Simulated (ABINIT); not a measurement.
**AlN (P6_3mc): making up for missing bands**

Can a closure trick stand in for empty bands in GW on AlN (P6_3mc)?

Calculated with ABINIT 10.8.3; PBE and many-body steps on it, plane waves.

The database entry behind the starting cell differs from later determinations by our own check (inner coordinate u about 0.002 short), so it need not match the best structure at ambient conditions.

## (1) Starting point

It takes space group P6_3mc (No. 186, hexagonal). The conventional cell has a = 3.113 Å, b = 3.113 Å, c = 4.981 Å, α = 90.00°, β = 90.00°, γ = 120.00°. Nearest to Al lie 4 N at 1.89 Å. N has 4 Al at 1.89 Å nearest. Farther neighbours and most contacts between anions are not listed.

Structure file:

```cif
data_structure
_symmetry_space_group_name_H-M 'P6_3mc'
_symmetry_Int_Tables_number 186
_cell_length_a 3.1130
_cell_length_b 3.1130
_cell_length_c 4.9810
_cell_angle_alpha 90.000
_cell_angle_beta 90.000
_cell_angle_gamma 120.000
_cell_volume 41.80
loop_
_atom_site_label
_atom_site_type_symbol
_atom_site_symmetry_multiplicity
_atom_site_Wyckoff_symbol
_atom_site_fract_x
_atom_site_fract_y
_atom_site_fract_z
_atom_site_occupancy
Al1 Al 2 b 0.33333 0.66667 0.00000 1
N1 N 2 b 0.33333 0.66667 0.38000 1
```

The cell and positions come from the Crystallography Open Database and are kept as given unless a step says otherwise.

## (2) Empty states on the mesh, 6×6×4 mesh, 190 bands

This step: ABINIT 10.8.3; DFT, PBE, plane waves, norm-conserving pseudopotentials.

The sums over transitions need many empty states on a uniform mesh; this step solves for them.

Contents of run.abi:

```
acell 3*1.0 Angstrom
rprim 
  3.113000000011 -0.000000000003 0.000000000000
  -1.556500000003 2.695937081992 0.000000000000
  0.000000000000 0.000000000000 4.981000000000
ntypat 2
znucl 13 7
natom 4
typat 1 1 2 2
xred 
  0.333333333333 0.666666666667 0.000000000000
  0.666666666667 0.333333333333 0.500000000000
  0.333333333333 0.666666666667 0.380000000000
  0.666666666667 0.333333333333 0.880000000000
pp_dirpath "pseudos"
pseudos "Al.upf, N.upf"
ecut 36
ngkpt 6 6 4
nshiftk 1
shiftk 0 0 0
kptopt 1
chksymbreak 0
irdden 1
istwfk *1
nband 190
prtvol 0
optdriver 6
gwr_task "HDIAGO"
paral_kgb 0
occopt 1
indata_prefix "in"
outdata_prefix "out"
tmpdata_prefix "tmp"
```

Run with:

```
> OMP_NUM_THREADS=1 mpirun -n 8 abinit run.abi > log
```

The log of the run:

```text
.Version 10.8.3 of ABINIT. v10.8.2 released Aug 2026.

 Symmetries : space group P6_3 m c (#186); Bravais hP (primitive hexag.)
[... echo of the input left out ...]
== DATASET  1 ==================================================================
-   mpi_nproc: 8, omp_nthreads: 1 (-1 if OMP is not activated)

--- !DatasetInfo
iteration_state: {dtset: 1, }
dimensions: {natom: 4, nkpt: 21, mband: 190, nsppol: 1, nspinor: 1, nspden: 1, mpw: 2934, }
cutoff_energies: {ecut:  36.0, pawecutdg:  -1.0, }
[...]
Direct band gap semiconductor
 Fundamental gap:     4.220 (eV)
   VBM:     5.314 (eV) at k: [ 0.0000E+00,  0.0000E+00,  0.0000E+00]
   CBM:     9.535 (eV) at k: [ 0.0000E+00,  0.0000E+00,  0.0000E+00]
 Direct gap:         4.220 (eV) at k: [ 0.0000E+00,  0.0000E+00,  0.0000E+00]

== END DATASET(S) ==============================================================
================================================================================

 -outvars: echo values of variables after computation  --------
           etotal      0.0000000000E+00
            nband         190
             nkpt          21
          spgroup         186
 [... the other variables as echoed above ...]

 Calculation completed.
```

Elapsed: 26 s, on 8 MPI ranks of AMD EPYC 9R45, shared host; peak memory 4.2 GiB.

Numbers from this step:

| Property | Result |
| --- | --- |
| gap | 4.220 eV |
| k of the valence top | 0, 0, 0 |
| k of the conduction bottom | 0, 0, 0 |
| least direct gap | 4.220 eV |
| k points computed | 21 |
| lowest point of the top converged band, above the valence top | 134.4323 eV |

On this mesh the gap is 4.220 eV.

The density comes from a self-consistent run that is not shown.

## (3) Screening, 6×6×4 mesh, 182 bands, screening to 228.6 eV

The RPA dielectric matrix is built and inverted for each q.

This step: RPA screening on PBE, plane waves, norm-conserving pseudopotentials.

Changes to run.abi since step 2:

```diff
@@ -22,10 +22,11 @@
 chksymbreak 0
-irdden 1
 istwfk *1
-nband 190
-prtvol 0
-optdriver 6
-gwr_task "HDIAGO"
-paral_kgb 0
 occopt 1
+irdwfk 1
+optdriver 3
+nband 182
+ecuteps 8.4
+inclvkb 2
+awtr 1
+symchi 1
 indata_prefix "in"
```

The log of the run:

```text
.Version 10.8.3 of ABINIT. v10.8.2 released Aug 2026.

 Symmetries : space group P6_3 m c (#186); Bravais hP (primitive hexag.)
[... echo of the input left out ...]
== DATASET  1 ==================================================================
-   mpi_nproc: 8, omp_nthreads: 1 (-1 if OMP is not activated)

--- !DatasetInfo
iteration_state: {dtset: 1, }
dimensions: {natom: 4, nkpt: 21, mband: 182, nsppol: 1, nspinor: 1, nspden: 1, mpw: 2934, }
cutoff_energies: {ecut:  36.0, pawecutdg:  -1.0, }
electrons: {nelect:   1.60000000E+01, charge:   0.00000000E+00, occopt:   1.00000000E+00, tsmear:   1.00000000E-02, }

 SCREENING: Calculation of the susceptibility and dielectric matrices

 Based on a program developped by R.W. Godby, V. Olevano, G. Onida, and L. Reining.
 Incorporated in ABINIT by V. Olevano, G.-M. Rignanese, and M. Torrent.
.Using double precision arithmetic ; gwpc =  8

[... cell and pseudopotentials left out ...]
--------------------------------------------------------------------------------

 ==== K-mesh for the wavefunctions ====
 Number of points in the irreducible wedge :    21
[... list of points left out ...]
 Together with 12 symmetry operations and time-reversal symmetry
 yields   144 points in the full Brillouin Zone.

 ==== Q-mesh for the screening function ====
 Number of points in the irreducible wedge :    21
[... list of points left out ...]
 Together with 12 symmetry operations and time-reversal symmetry
 yields   144 points in the full Brillouin Zone.

 setmesh: FFT mesh size selected  =    24x   24x   40
          total number of points  =        23040

 vcoul_init : cutoff-mode = AUXILIARY_FUNCTION
 q-points for optical limit:   1
     1)      0.000010    0.000020    0.000030

- screening: taking advantage of time-reversal symmetry
- Maximum band index for partially occupied states nbvw = 8
- Remaining bands to be divided among processors   nbcw = 174
- Number of bands treated by each node ~21

 Number of electrons calculated from density =   16.0000; Expected =   16.0000
 average of density, n =  0.056718
 r_s =    1.6146
 omega_plasma =   22.9728 [eV]

 calculating chi0 at frequencies [eV] :
  1    0.000000E+00    0.000000E+00
  2    0.000000E+00    2.297283E+01

--------------------------------------------------------------------------------
  q-point number  1        q = ( 0.000000, 0.000000, 0.000000) [r.l.u.]
--------------------------------------------------------------------------------
[... chi0 elements left out ...]
 For q-point:  0.000010 0.000020 0.000030
  dielectric constant =   4.2128
  dielectric constant without local fields =   4.6425

  Average fulfillment of the sum rule on Im[epsilon] for q-point    1 :     89.87  [%]
[... wings left out ...]
  q-point number  2        q = ( 0.166667, 0.000000, 0.000000) [r.l.u.]
--------------------------------------------------------------------------------
[... chi0 elements left out ...]
  Average fulfillment of the sum rule on Im[epsilon] for q-point    2 :     94.40  [%]

 [... 19 further q-points ...]
```

Wall time 70 s (8 MPI ranks); peak memory 2.8 GiB.

This step gave:

```yaml
eps_infinity_with_local_fields_on_this_mesh_along_the_program_s_q_direction: 4.213
the_same_without_local_fields: 4.643
plasma_frequency: 22.97 eV
plane_waves_in_the_screening_matrix: 313
```

Local fields lower ε∞ by 9 %.

## (4) 182 bands

The self-energy is evaluated for the states that the input lists, and the levels follow from it, in one-shot runs by the linearised quasiparticle equation.

This step: G0W0 on PBE, plane waves, norm-conserving pseudopotentials.

Changes to run.abi since step 3:

```diff
@@ -25,8 +25,15 @@
 irdwfk 1
-optdriver 3
+optdriver 4
 nband 182
+gwcalctyp 0
+ecutsigx 36
+symsigma 1
+nkptgw 1
+kptgw 
+  0.0000000000 0.0000000000 0.0000000000
+bdgw 
+  6 10
 ecuteps 8.4
-inclvkb 2
-awtr 1
-symchi 1
+irdscr 1
+ppmodel 1
 indata_prefix "in"
```

The log of the run:

```text
.Version 10.8.3 of ABINIT. v10.8.2 released Aug 2026.

 Symmetries : space group P6_3 m c (#186); Bravais hP (primitive hexag.)
[... echo of the input left out ...]
== DATASET  1 ==================================================================
-   mpi_nproc: 8, omp_nthreads: 1 (-1 if OMP is not activated)

--- !DatasetInfo
iteration_state: {dtset: 1, }
dimensions: {natom: 4, nkpt: 21, mband: 182, nsppol: 1, nspinor: 1, nspden: 1, mpw: 2934, }
cutoff_energies: {ecut:  36.0, pawecutdg:  -1.0, }
electrons: {nelect:   1.60000000E+01, charge:   0.00000000E+00, occopt:   1.00000000E+00, tsmear:   1.00000000E-02, }

 SIGMA: Calculation of the GW corrections

 Based on a program developped by R.W. Godby, V. Olevano, G. Onida, and L. Reining.
 Incorporated in ABINIT by V. Olevano, G.-M. Rignanese, and M. Torrent.
.Using double precision arithmetic ; gwpc =  8

[... cell and pseudopotentials left out ...]
--------------------------------------------------------------------------------

 ==== K-mesh for the wavefunctions ====
 Number of points in the irreducible wedge :    21
[... list of points left out ...]
 Together with 12 symmetry operations and time-reversal symmetry
 yields   144 points in the full Brillouin Zone.

 ==== Q-mesh for screening function ====
 Number of points in the irreducible wedge :    21
[... list of points left out ...]
 Together with 12 symmetry operations and time-reversal symmetry
 yields   144 points in the full Brillouin Zone.

 vcoul_init : cutoff-mode = AUXILIARY_FUNCTION
 q-points for optical limit:   1
     1)      0.000010    0.000020    0.000030
 setmesh: FFT mesh size selected  =    27x   27x   54
          total number of points  =        39366

 Number of electrons calculated from density =   16.0000; Expected =   16.0000
 average of density, n =  0.056718
 r_s =    1.6146
 omega_plasma =   22.9728 [eV]

 === KS Band Gaps ===
  >>>> For spin  1
   Minimum direct gap =   4.2205 [eV], located at k-point      :   0.0000  0.0000  0.0000
   Fundamental gap    =   4.2205 [eV], Top of valence bands at :   0.0000  0.0000  0.0000
                                       Bottom of conduction at :   0.0000  0.0000  0.0000
 SIGMA fundamental parameters:
 PLASMON POLE MODEL  1
 number of plane-waves for SigmaX                 2863
 number of plane-waves for SigmaC and W            313
 number of plane-waves for wavefunctions          2863
 number of bands                                   182
 number of independent spin polarizations            1
 number of spinorial components                      1
 number of k-points in IBZ                          21
 number of q-points in IBZ                          21
 number of symmetry operations                      12
 number of k-points in BZ                          144
 number of q-points in BZ                          144
 number of frequencies for dSigma/dE                 9
 frequency step for dSigma/dE [eV]                0.25
 number of omega for Sigma on real axis              0
 max omega for Sigma on real axis  [eV]           0.00
 zcut for avoiding poles [eV]                     0.10

 EPSILON^-1 parameters (SCR file):
 dimension of the eps^-1 matrix on file            313
 dimension of the eps^-1 matrix used               313
 number of plane-waves for wavefunctions          2863
 number of bands                                   182
 number of q-points in IBZ                          21
 number of frequencies                               2
 number of real frequencies                          1
 number of imag frequencies                          1

 matrix elements of self-energy operator (all in [eV])

 Perturbative Calculation

--- !SelfEnergy_ee
iteration_state: {dtset: 1, }
kpoint     : [   0.000,    0.000,    0.000, ]
spin       : 1
KS_gap     :    4.220
QP_gap     :    5.615
Delta_QP_KS:    1.394
data: !SigmaeeData |
     Band     E0 <VxcDFT>   SigX SigC(E0)      Z dSigC/dE  Sig(E)    E-E0       E
        6   5.135 -16.968 -20.992   2.958   0.787  -0.271 -17.807  -0.839   4.296
        7   5.135 -16.968 -20.992   2.958   0.787  -0.271 -17.807  -0.839   4.296
        8   5.314 -17.078 -21.024   2.916   0.787  -0.271 -17.889  -0.811   4.504
        9   9.535 -12.527  -8.048  -3.764   0.817  -0.224 -11.944   0.584  10.118
       10  11.990 -10.836  -5.799  -4.284   0.827  -0.210 -10.214   0.622  12.612

== END DATASET(S) ==============================================================
================================================================================

 -outvars: echo values of variables after computation  --------
           etotal      0.0000000000E+00
            nband         182
             nkpt          21
          spgroup         186
 [... the other variables as echoed above ...]

 Calculation completed.
```

Elapsed: 8.8 s, on 8 MPI ranks; peak memory 2.7 GiB; 69 s of CPU time.

Numbers from this step:

- G0W0 gap on the points computed: 5.614 eV
- starting gap on the mesh: 4.220 eV
- k of the valence top: 0, 0, 0
- k of the conduction bottom: 0, 0, 0
- Z at the valence top: 0.787
- Z at the conduction bottom: 0.817
- least direct G0W0 gap on the computed points: 5.614 eV

The gap on the mesh goes from 4.22 eV to 5.61 eV, a correction of +1.39 eV.

## (5) Screening, 6×6×4 mesh, 23 bands, screening to 228.6 eV

This step: RPA screening on PBE, plane waves, norm-conserving pseudopotentials.

Changes to run.abi since step 4:

```diff
@@ -25,15 +25,8 @@
 irdwfk 1
-optdriver 4
-nband 182
-gwcalctyp 0
-ecutsigx 36
-symsigma 1
-nkptgw 1
-kptgw 
-  0.0000000000 0.0000000000 0.0000000000
-bdgw 
-  6 10
+optdriver 3
+nband 23
 ecuteps 8.4
-irdscr 1
-ppmodel 1
+inclvkb 2
+awtr 1
+symchi 1
 indata_prefix "in"
```

The log of the run:

```text
.Version 10.8.3 of ABINIT. v10.8.2 released Aug 2026.

 Symmetries : space group P6_3 m c (#186); Bravais hP (primitive hexag.)
[... echo of the input left out ...]
== DATASET  1 ==================================================================
-   mpi_nproc: 8, omp_nthreads: 1 (-1 if OMP is not activated)

--- !DatasetInfo
iteration_state: {dtset: 1, }
dimensions: {natom: 4, nkpt: 21, mband: 23, nsppol: 1, nspinor: 1, nspden: 1, mpw: 2934, }
cutoff_energies: {ecut:  36.0, pawecutdg:  -1.0, }
electrons: {nelect:   1.60000000E+01, charge:   0.00000000E+00, occopt:   1.00000000E+00, tsmear:   1.00000000E-02, }

 SCREENING: Calculation of the susceptibility and dielectric matrices

 Based on a program developped by R.W. Godby, V. Olevano, G. Onida, and L. Reining.
 Incorporated in ABINIT by V. Olevano, G.-M. Rignanese, and M. Torrent.
.Using double precision arithmetic ; gwpc =  8

[... cell and pseudopotentials left out ...]
--------------------------------------------------------------------------------

 ==== K-mesh for the wavefunctions ====
 Number of points in the irreducible wedge :    21
[... list of points left out ...]
 Together with 12 symmetry operations and time-reversal symmetry
 yields   144 points in the full Brillouin Zone.

 ==== Q-mesh for the screening function ====
 Number of points in the irreducible wedge :    21
[... list of points left out ...]
 Together with 12 symmetry operations and time-reversal symmetry
 yields   144 points in the full Brillouin Zone.

 setmesh: FFT mesh size selected  =    24x   24x   40
          total number of points  =        23040

 vcoul_init : cutoff-mode = AUXILIARY_FUNCTION
 q-points for optical limit:   1
     1)      0.000010    0.000020    0.000030

- screening: taking advantage of time-reversal symmetry
- Maximum band index for partially occupied states nbvw = 8
- Remaining bands to be divided among processors   nbcw = 15
- Number of bands treated by each node ~1

 Number of electrons calculated from density =   16.0000; Expected =   16.0000
 average of density, n =  0.056718
 r_s =    1.6146
 omega_plasma =   22.9728 [eV]

 calculating chi0 at frequencies [eV] :
  1    0.000000E+00    0.000000E+00
  2    0.000000E+00    2.297283E+01

--------------------------------------------------------------------------------
  q-point number  1        q = ( 0.000000, 0.000000, 0.000000) [r.l.u.]
--------------------------------------------------------------------------------
[... chi0 elements left out ...]
 For q-point:  0.000010 0.000020 0.000030
  dielectric constant =   4.1887
  dielectric constant without local fields =   4.5676

  Average fulfillment of the sum rule on Im[epsilon] for q-point    1 :     32.76  [%]
[... wings left out ...]
  q-point number  2        q = ( 0.166667, 0.000000, 0.000000) [r.l.u.]
--------------------------------------------------------------------------------
[... chi0 elements left out ...]
  Average fulfillment of the sum rule on Im[epsilon] for q-point    2 :     59.63  [%]

 [... 19 further q-points ...]
```

Run time: 7.9 s. Hardware: 8 MPI ranks; peak memory 1.4 GiB.

This step gave:

```
ε∞ with local fields, on this mesh, along the program's q direction : 4.189
the same without local fields                                       : 4.568
plasma frequency                                                    : 22.97 eV
plane waves in the screening matrix                                 : 313
```

(Part 1 of 2 ends here.)

[Paths, hosts, dates, memory and timing lines, banners, echoed tables and standing remarks are left out of the program output.]

[Logs are printed without paths, hosts, clocks, repeated set-up lines and the standing remarks that a program may print on its own settings, such as how far it seeks lower states.]

[Runs of the session that timed out or met a known fault of the program may be left out.]

[Hosts, paths, dates, database ids (printed as entryN), source tags and the programs' standing remarks are cut or masked in the printed files.]

[G0W0 gaps are taken among the corrected bands and points alone; a level outside them can change the order at an edge.]

[Where the unnamed code stands beside ABINIT at settings called matched, ABINIT's density can come from a denser mesh and the files from another edition; pairs whose starting gaps differed by over 0.03 eV were left out, so agreement reads better than it is.]
